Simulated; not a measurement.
# Cost against accuracy in the optics of FeNi3 (Awaruite)

How far do the settings move the optical read-outs of FeNi3 (Awaruite)?

Main program and level: unnamed code; DFT, PBE, plane-wave PAW, default files, scalar-relativistic, independent-particle optical response without local fields.

**1. Set-up**

Symmetry: Pm-3m, No. 221, cubic system. Conventional cell: a = 3.545 Å, b = 3.545 Å, c = 3.545 Å, α = 90.00°, β = 90.00°, γ = 90.00°. Nearest to Ni lie 8 Ni at 2.51 Å and 4 Fe at 2.51 Å. Nearest to Fe lie 12 Ni at 2.51 Å. Farther neighbours are not listed.

**2. Spectrum**

The spectrum is a sum over vertical transitions between filled and empty bands at the fixed density, so many empty bands are needed.

Contents of input.yaml:

```yaml
crystal:
  lattice:
    - [3.545, 0.0, 0.0]
    - [0.0, 3.545, 0.0]
    - [0.0, 0.0, 3.545]
  atoms:
    - { symbol: Ni, position: [0.5, 0.5, 0.0], spin: 1.0 }
    - { symbol: Ni, position: [0.5, 0.0, 0.5], spin: 1.0 }
    - { symbol: Ni, position: [0.0, 0.5, 0.5], spin: 1.0 }
    - { symbol: Fe, position: [0.0, 0.0, 0.0], spin: 3.0 }
magnetization:
  spin_polarized: true
kpoints:
  mp_grid: { grid: [8, 8, 8] }
scf:
  occupations: { method: fermi_dirac, width: 0.05 }
hamiltonian:
  xc: pbe
  pseudopotentials: { kind: paw }
output:
  optics:
    e_range: [0, 20]
    de: 0.05
    sigma: 0.15
    drude_damping: 0.03
    nscf_kmesh: { grid: [10, 10, 10] }
    bands: { spectra_wanted_up_to: 20 }
```

The run is started by

```bash
$ dft run input.yaml --threads 4 --pin off --max-ram 8192MiB --backend cpu --events-out ev --progress --plain --runs-dir out
```

Numbers of over 12 decimals in the logs are rounded to 6 here.

The log of the run:

```text
[...]
Crystal: 4 atoms, lattice volume = 44.550 Å³
Basis set: ecut = 420 eV, 895 PW (Γ)
Bands: 46, of which v1, the nominal top of the filled ones, is band 35 counted from 1 (34 counted from 0)
[...]
Space group: Pm-3m (ITA 221), of the structure as read, at distance tolerance 3.5e-5 Å
[...]
k-points: 35 of 512
[...]
SCF 1 converged in 18 iterations: F = -22000.015572 eV  dr2 = 4.78e-13
[...]
SCF converged after 18 iterations
Magnetization: 4.8922 μB (37.4461 up, 32.5539 down)
[...]
Free energy (F): -22000.015572 eV
[...]
Fermi energy:    18.266775 eV
[...]
(head of the table of spectra)
# intraband_term = drude
# n_periodic_directions = 3
# eps1_interband_at_0(xx yy zz xy xz yz) = 129.262103 129.262103 129.262103 0.000000 -0.000000 -0.000000
# eps1_interband_at_0_completed(xx yy zz) = 129.410163 129.410163 129.410163
# k_sum = mesh_cells
# eps2_relative_error = 0.0015
# drude_weight_relative_error = 0.0069
# eps1_interband_at_0_relative_error = 0.0074
# f_sum_interband_n_eff(xx yy zz) = 23.921636 23.921636 23.921636
# f_sum_interband_n_eff_momentum_only(xx yy zz) = 13.866783 13.866783 13.866783
# fermi_ev = 18.276111
# fermi_mp_grid = 10 10 10
# fermi_mp_shift = 0 0 0
# occupation_method = fermi_dirac
# smearing_width_ev = 5e-2
# drude_damping_ev = 3e-2
# drude_plasma_energy_squared_ev2(xx yy zz xy xz yz) = 35.407464 35.407464 35.407464 -0.000000 0.000000 0.000000
# drude_plasma_energy_ev(xx yy zz) = 5.950417 5.950417 5.950417
# f_sum_intraband_n_eff(xx yy zz) = 1.144008 1.144008 1.144008
# f_sum_n_eff(xx yy zz) = 25.065643 25.065643 25.065643 of n_electrons = 70.000000
```

It took 2.4 min on 4 threads of AMD EPYC (Zen 3), shared host; peak memory 2 GiB.

Numbers from this step:

* magnetization: 4.892 μB
* absolute magnetization: 5.391 μB
* site moments: 0.7065, 0.7065, 0.7065, 2.927 μB
* main peak of the optical conductivity above 1 eV, first axis: 1.303 eV
* Drude plasma energy, first axis: 5.950 eV
* bands summed: 69
* spectra valid up to: 35.39 eV
* program's estimate of the k-sum error in Im epsilon: 0.15 %
* electrons in the f-sum: 25.07

The Im ε, any direction has structure finer than the step of the table below, so its rows give means over 1 eV, whole bins alone (the curve runs from 0.3 to 20 eV). Peaks (eV: height): 1.1: 57.8.

Im ε, any direction against photon energy; means over each step:

photon energy (eV), Im ε, any direction and a bar:
```
        1       47.7 ##############################
        2       27.3 #################
        3       13.0 ########
        4        6.2 ###
        5        5.1 ###
        6        5.5 ###
        7        3.4 #
        8        3.0 #
        9        2.6 #
       10        2.3 #
       11        1.9 
       12        1.8 
       13        1.7 
       14        1.8 
       15        1.9 
       16        1.7 
       17        1.5 
       18        1.3 
       19        1.2
```

**3. Functional LDA**

The cell stays as it is, so only the potential changes with the functional.

This step: DFT, LDA, plane-wave PAW, default files, scalar-relativistic, independent-particle optical response without local fields.

input.yaml: that of step 2 with these lines changed.

```diff
@@ -17,3 +17,3 @@
 hamiltonian:
-  xc: pbe
+  xc: lda
   pseudopotentials: { kind: paw }
```

The log of the run:

```text
[...]
Crystal: 4 atoms, lattice volume = 44.550 Å³
Basis set: ecut = 420 eV, 895 PW (Γ)
Bands: 46, of which v1, the nominal top of the filled ones, is band 35 counted from 1 (34 counted from 0)
[...]
k-points: 35 of 512
[...]
SCF 1 converged in 19 iterations: F = -21740.143733 eV  dr2 = 1.14e-13
[...]
SCF converged after 19 iterations
Magnetization: 4.6920 μB (37.3460 up, 32.6540 down)
[...]
Free energy (F): -21740.143733 eV
[...]
Fermi energy:    17.789666 eV
[...]
(head of the table of spectra)
# intraband_term = drude
# n_periodic_directions = 3
[...]
# eps1_interband_at_0_completed(xx yy zz) = 142.439492 142.439492 142.439492
# k_sum = mesh_cells
# eps2_relative_error = 0.0019
# drude_weight_relative_error = 0.0035
# eps1_interband_at_0_relative_error = 0.0089
# f_sum_interband_n_eff(xx yy zz) = 23.982141 23.982141 23.982141
# f_sum_interband_n_eff_momentum_only(xx yy zz) = 13.943123 13.943123 13.943123
# fermi_ev = 17.786180
# fermi_mp_grid = 10 10 10
# fermi_mp_shift = 0 0 0
# occupation_method = fermi_dirac
# smearing_width_ev = 5e-2
# drude_damping_ev = 3e-2
[...]
# drude_plasma_energy_ev(xx yy zz) = 5.748750 5.748750 5.748750
# f_sum_intraband_n_eff(xx yy zz) = 1.067778 1.067778 1.067778
# f_sum_n_eff(xx yy zz) = 25.049919 25.049919 25.049919 of n_electrons = 70.000000
```

Elapsed: 2.4 min, on 4 threads; peak memory 2.1 GiB; 8.3 min of CPU time.

Numbers from this step:

```
magnetization                                                : 4.692 μB
absolute magnetization                                       : 5.043 μB
site moments                                                 : 0.6502, 0.6502, 0.6502, 2.835 μB
main peak of the optical conductivity above 1 eV, first axis : 1.188 eV
Drude plasma energy, first axis                              : 5.749 eV
spectra valid up to                                          : 35.33 eV
program's estimate of the k-sum error in Im epsilon          : 0.19 %
electrons in the f-sum                                       : 25.05
```

The Im ε has structure finer than the step of the table below, so its rows give means over 0.5 eV, whole bins alone (the curve runs from 0.3 to 20 eV). Peaks (eV: height): base run 1.15: 57.8; functional LDA 0.95: 64.0.

The runs together. The Im ε by photon energy; means over each step:

| photon energy (eV) | base run | functional LDA |
| --- | --- | --- |
| 1.0 | 51.6 | 60.7 |
| 1.5 | 44.1 | 42.4 |
| 2.0 | 25.7 | 25.3 |
| 2.5 | 19.0 | 18.8 |
| 3.0 | 12.7 | 12.6 |
| 3.5 | 8.19 | 8.33 |
| 4.0 | 6.28 | 6.09 |
| 4.5 | 4.70 | 4.60 |
| 5.0 | 5.12 | 5.27 |
| 5.5 | 5.81 | 6.75 |
| 6.0 | 5.49 | 5.15 |
| 6.5 | 4.49 | 4.32 |
| 7.0 | 3.17 | 3.13 |
| 7.5 | 3.00 | 2.97 |
| 8.0 | 3.03 | 3.02 |
| 8.5 | 2.80 | 2.78 |
| 9.0 | 2.57 | 2.56 |
| 9.5 | 2.28 | 2.25 |
| 10.0 | 2.29 | 2.26 |
| 10.5 | 2.16 | 2.14 |
| 11.0 | 1.88 | 1.86 |
| 11.5 | 1.82 | 1.81 |
| 12.0 | 1.81 | 1.80 |
| 12.5 | 1.78 | 1.76 |
| 13.0 | 1.71 | 1.70 |
| 13.5 | 1.75 | 1.77 |
| 14.0 | 1.85 | 1.87 |
| 14.5 | 1.89 | 1.91 |
| 15.0 | 1.85 | 1.86 |
| 15.5 | 1.81 | 1.79 |
| 16.0 | 1.69 | 1.66 |
| 16.5 | 1.58 | 1.56 |
| 17.0 | 1.48 | 1.45 |
| 17.5 | 1.39 | 1.37 |
| 18.0 | 1.31 | 1.29 |
| 18.5 | 1.26 | 1.24 |
| 19.0 | 1.18 | 1.16 |
| 19.5 | 1.11 | 1.08 |

The conductivity's main peak above 1 eV goes from 1.30 to 1.19 eV and the Drude plasma energy along the first axis goes from 5.95 to 5.75 eV, at about the same cost.

**4. Functional r2SCAN**

r2SCAN is a meta-GGA; through the kinetic-energy density it tends to open gaps somewhat over a GGA.

This step: DFT, r2SCAN, plane-wave PAW, default files, scalar-relativistic, independent-particle optical response without local fields.

input.yaml: that of step 3 with these lines changed.

```diff
@@ -17,3 +17,3 @@
 hamiltonian:
-  xc: lda
+  xc: r2scan
   pseudopotentials: { kind: paw }
```

The log of the run:

```text
[...]
Crystal: 4 atoms, lattice volume = 44.550 Å³
Basis set: ecut = 500 eV, 1141 PW (Γ), exchange–correlation on 108×108×108 points (64 copies of the dense FFT grid, shifted against one another)
Bands: 46, of which v1, the nominal top of the filled ones, is band 35 counted from 1 (34 counted from 0)
[...]
k-points: 35 of 512
[...]
SCF 1 converged in 29 iterations: F = -22022.279572 eV  dr2 = 6.84e-13
[...]
SCF converged after 29 iterations
Magnetization: 5.3139 μB (37.6569 up, 32.3431 down)
[...]
Free energy (F): -22022.279572 eV
[...]
Fermi energy:    18.293426 eV
[...]
(head of the table of spectra)
# intraband_term = drude
# n_periodic_directions = 3
[...]
# eps1_interband_at_0_completed(xx yy zz) = 132.169087 132.169087 132.169087
# k_sum = mesh_cells
# eps2_relative_error = 0.0005
# drude_weight_relative_error = 0.0106
# eps1_interband_at_0_relative_error = 0.0082
# f_sum_interband_n_eff(xx yy zz) = 24.969173 24.969173 24.969173
# f_sum_interband_n_eff_momentum_only(xx yy zz) = 13.312957 13.312957 13.312957
# fermi_ev = 18.286991
# fermi_mp_grid = 10 10 10
# fermi_mp_shift = 0 0 0
# occupation_method = fermi_dirac
# smearing_width_ev = 5e-2
# drude_damping_ev = 3e-2
[...]
# drude_plasma_energy_ev(xx yy zz) = 6.640652 6.640652 6.640652
# f_sum_intraband_n_eff(xx yy zz) = 1.424805 1.424805 1.424805
# f_sum_n_eff(xx yy zz) = 26.393979 26.393979 26.393979 of n_electrons = 70.000000
```

Run time: 4.6 min. Hardware: 4 threads; peak memory 2.4 GiB.

This step gave:

| Property | Result |
| --- | --- |
| magnetization | 5.314 μB |
| absolute magnetization | 6.213 μB |
| site moments | 0.8029, 0.8029, 0.8029, 3.218 μB |
| main peak of the optical conductivity above 1 eV, first axis | 1.774 eV |
| Drude plasma energy, first axis | 6.641 eV |
| bands summed | 70 |
| spectra valid up to | 38.26 eV |
| program's estimate of the k-sum error in Im epsilon | 0.05 % |
| electrons in the f-sum | 26.39 |

The Im ε has structure finer than the step of the table below, so its rows give means over 0.5 eV, whole bins alone (the curve runs from 0.3 to 20 eV). Peaks (eV: height): base run 1.15: 57.8; functional r2SCAN 1.60: 41.3.

The runs together. The Im ε by photon energy; means over each step:

| photon energy (eV) | base run | functional r2SCAN |
| --- | --- | --- |
| 1.0 | 51.6 | 22.4 |
| 1.5 | 44.1 | 39.5 |
| 2.0 | 25.7 | 30.9 |
| 2.5 | 19.0 | 20.5 |
| 3.0 | 12.7 | 14.6 |
| 3.5 | 8.19 | 9.04 |
| 4.0 | 6.28 | 6.52 |
| 4.5 | 4.70 | 5.27 |
| 5.0 | 5.12 | 4.63 |
| 5.5 | 5.81 | 4.59 |
| 6.0 | 5.49 | 4.28 |
| 6.5 | 4.49 | 4.70 |
| 7.0 | 3.17 | 4.40 |
| 7.5 | 3.00 | 3.02 |
| 8.0 | 3.03 | 3.06 |
| 8.5 | 2.80 | 2.93 |
| 9.0 | 2.57 | 2.68 |
| 9.5 | 2.28 | 2.43 |
| 10.0 | 2.29 | 2.23 |
| 10.5 | 2.16 | 2.26 |
| 11.0 | 1.88 | 2.01 |
| 11.5 | 1.82 | 1.87 |
| 12.0 | 1.81 | 1.77 |
| 12.5 | 1.78 | 1.78 |
| 13.0 | 1.71 | 1.72 |
| 13.5 | 1.75 | 1.65 |
| 14.0 | 1.85 | 1.63 |
| 14.5 | 1.89 | 1.70 |
| 15.0 | 1.85 | 1.71 |
| 15.5 | 1.81 | 1.72 |
| 16.0 | 1.69 | 1.70 |
| 16.5 | 1.58 | 1.68 |
| 17.0 | 1.48 | 1.58 |
| 17.5 | 1.39 | 1.49 |
| 18.0 | 1.31 | 1.39 |
| 18.5 | 1.26 | 1.32 |
| 19.0 | 1.18 | 1.25 |
| 19.5 | 1.11 | 1.19 |

The conductivity's main peak above 1 eV goes from 1.30 to 1.77 eV and the Drude plasma energy along the first axis goes from 5.95 to 6.64 eV, at 1.9 times the base run's time.

**5. The ladder**

Times are for 4 threads of AMD EPYC (Zen 3), shared host. The series side by side:

| no. | run | Drude plasma energy, first axis (eV) | main peak of the optical conductivity above 1 eV, first axis (eV) | time | memory (GiB) |
| --- | --- | --- | --- | --- | --- |
| 1 | spectrum | 5.950 | 1.303 | 2.4 min | 2.0 |
| 2 | functional LDA | 5.749 | 1.188 | 2.4 min | 2.1 |
| 3 | functional r2SCAN | 6.641 | 1.774 | 4.6 min | 2.4 |

**6. What came out**

| Item | Value |
| --- | --- |
| main peak of the optical conductivity above 1 eV, first axis | 1.30 eV |
| Drude plasma energy, first axis | 5.95 eV |

What this shows: The Drude plasma energy along the first axis moves most in “functional r2SCAN” (+12 %) and “functional LDA” (-3 %). Along x the bare Drude plasma energy is 6.0 eV; Re ε first rises through zero at 0.85 eV, far lower, because interband transitions screen the carriers. Im ε is 44 there, so the loss peak at that energy is weak. Across the runs of step 5 the Drude plasma energy, first axis runs from 5.75 eV (functional LDA) to 6.64 eV (functional r2SCAN), while the wall time spans a factor of 1.9. In the base run ε includes the program's bounded estimate of what the bands above those summed add. The carriers' damping of 0.03 eV is typed, not computed; at 0.8 eV the carriers give 5 % of Im ε along the first axis; the rest comes from the sum over bands, which at low energy also holds close bands and the noise of the mesh. The magnetic state comes from one start and need not be the lowest. The Fermi-Dirac width of 0.05 eV acts as an electron temperature of 580 K in the carriers' term.

[Logs are printed without paths, hosts, clocks, repeated set-up lines and the standing remarks that a program may print on its own settings, such as how far it seeks lower states.]

[Hosts, paths, dates, database ids (printed as entryN), source tags and the programs' standing remarks are cut or masked in the printed files.]
